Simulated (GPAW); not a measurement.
Computed O K edges (GPAW, LDA, excited-electron core hole (neutral cell), supercells with 7.0 to 7.7 Å between holes, Gaussian full width 0.9 eV up to 4 eV, rising linearly to 3.5 eV at 25 eV, without spin-orbit coupling) of these absorbers are given in random order:
A. BaBiO3 (Pm-3m): 2 Bi at 2.21 Å (linear, site symmetry 4/mmm)
B. Bi2TeO2 (C2): 4 Bi at 2.34 Å (tetrahedral, site symmetry 2)

Energy from 523.8 eV of photon energy (total-energy differences, less 8.8 eV, the free-atom term for the hole's spin); mean of 1 over the first 20 eV. In the free atom LDA prices this hole about 4 eV below PBE, which is itself good to a few eV.

```csv
E (eV),spectrum 1,spectrum 2
-2.00,0.00,0.00
-1.25,0.00,0.00
-0.50,0.06,0.00
0.25,0.41,0.00
1.00,0.24,0.15
1.75,0.08,1.24
2.50,0.32,2.86
3.25,1.71,2.23
4.00,2.84,2.02
4.75,3.02,1.60
5.50,2.46,0.94
6.25,1.33,0.35
7.00,1.23,0.30
7.75,1.18,0.26
8.50,0.73,0.49
9.25,0.69,0.84
10.00,0.93,0.95
10.75,0.99,0.95
11.50,0.74,0.79
12.25,0.55,0.71
13.00,0.60,0.66
13.75,0.82,0.71
14.50,1.00,1.02
15.25,0.95,1.33
16.00,0.77,1.30
16.75,0.63,1.04
17.50,0.58,0.83
18.25,0.60,0.74
19.00,0.67,0.71
19.75,0.75,0.67
20.50,0.82,0.65
21.25,0.87,0.68
22.00,0.92,0.75
22.75,1.02,0.84
23.50,1.16,0.94
24.25,1.36,1.03
25.00,1.57,1.09
25.75,1.71,1.11
26.50,1.70,1.09
27.25,1.53,1.05
28.00,1.28,1.01
28.75,1.02,0.99
29.50,0.84,0.98
30.25,0.77,0.95
31.00,0.80,0.91
31.75,0.90,0.85
```

Question: Which spectrum belongs to which crystal?

Spectrum 1 is A (rising edge 526.6 eV, maxima 0.3 eV (0.41), 3.9 eV (2.85) and 4.9 eV (3.08) above its zero). Spectrum 2 is B (rising edge 525.2 eV, maxima 1.3 eV (2.95) and 14.2 eV (1.36) above its zero). After the best relative shift (up to 4 eV allowed) the shapes differ by 37 % r.m.s. (of the curve's own r.m.s. level). Between 0 and 20 eV on the axis shown, they part most near 2.6 eV, where Bi2TeO2 (C2) is higher by 2.5. The rising edges span 1.3 eV, lowest for Bi2TeO2 (C2). The lower edge belongs to the site with more neighbours (4 against 2).

 Lifetime broadening is put in by hand, and intensities beyond about 20 eV depend on it. Meshes are coarse enough for small ripples in Bi2TeO2 (C2). An odd electron count makes a spin-paired run metallic (right for a metal, not for a magnetic or distorted insulator) in BaBiO3 (Pm-3m). No gap over 0.35 eV is found on the unit cell's mesh (right for a metal, a fault of the functional for a small-gap or correlated insulator) in BaBiO3 (Pm-3m) and Bi2TeO2 (C2). The structures are entries of the Materials Project (computed), used as given.

Measured cost of this study's runs, whether or not they are used above (GPAW, LDA, cutoff 500 eV), all on 4 MPI ranks of Arm Neoverse V2, shared host:

| run | formula | atoms | k-mesh | spectrum's k-mesh | empty bands | core hole | wall time |
| --- | --- | --- | --- | --- | --- | --- | --- |
| SCF | Bi2TeO2 | 5 | 7×7×4 | – | – | – | 30 s |
| SCF | Bi2TeO2 | 20 | 3×2×2 | – | – | – | 77 s |
| core-level spectrum | Bi2TeO2 | 20 | 3×2×2 | 3×3×3 | 243 | XCH | 9.6 min |
| SCF | BaBiO3 | 5 | 6×6×6 | – | – | – | 13 s |
| SCF | BaBiO3 | 20 | 4×4×4 | – | – | – | 2.1 min |
| core-level spectrum | BaBiO3 | 20 | 4×4×4 | 5×5×5 | 209 | XCH | 12 min |
| SCF | BaBiO3 | 20 | 3×3×3 | – | – | – | 49 s |

[Logs are printed without paths, hosts, clocks, repeated set-up lines and the standing remarks that a program may print on its own settings, such as how far it seeks lower states.]

[Hosts, paths, dates, database ids (printed as entryN), source tags and the programs' standing remarks are cut or masked in the printed files.]
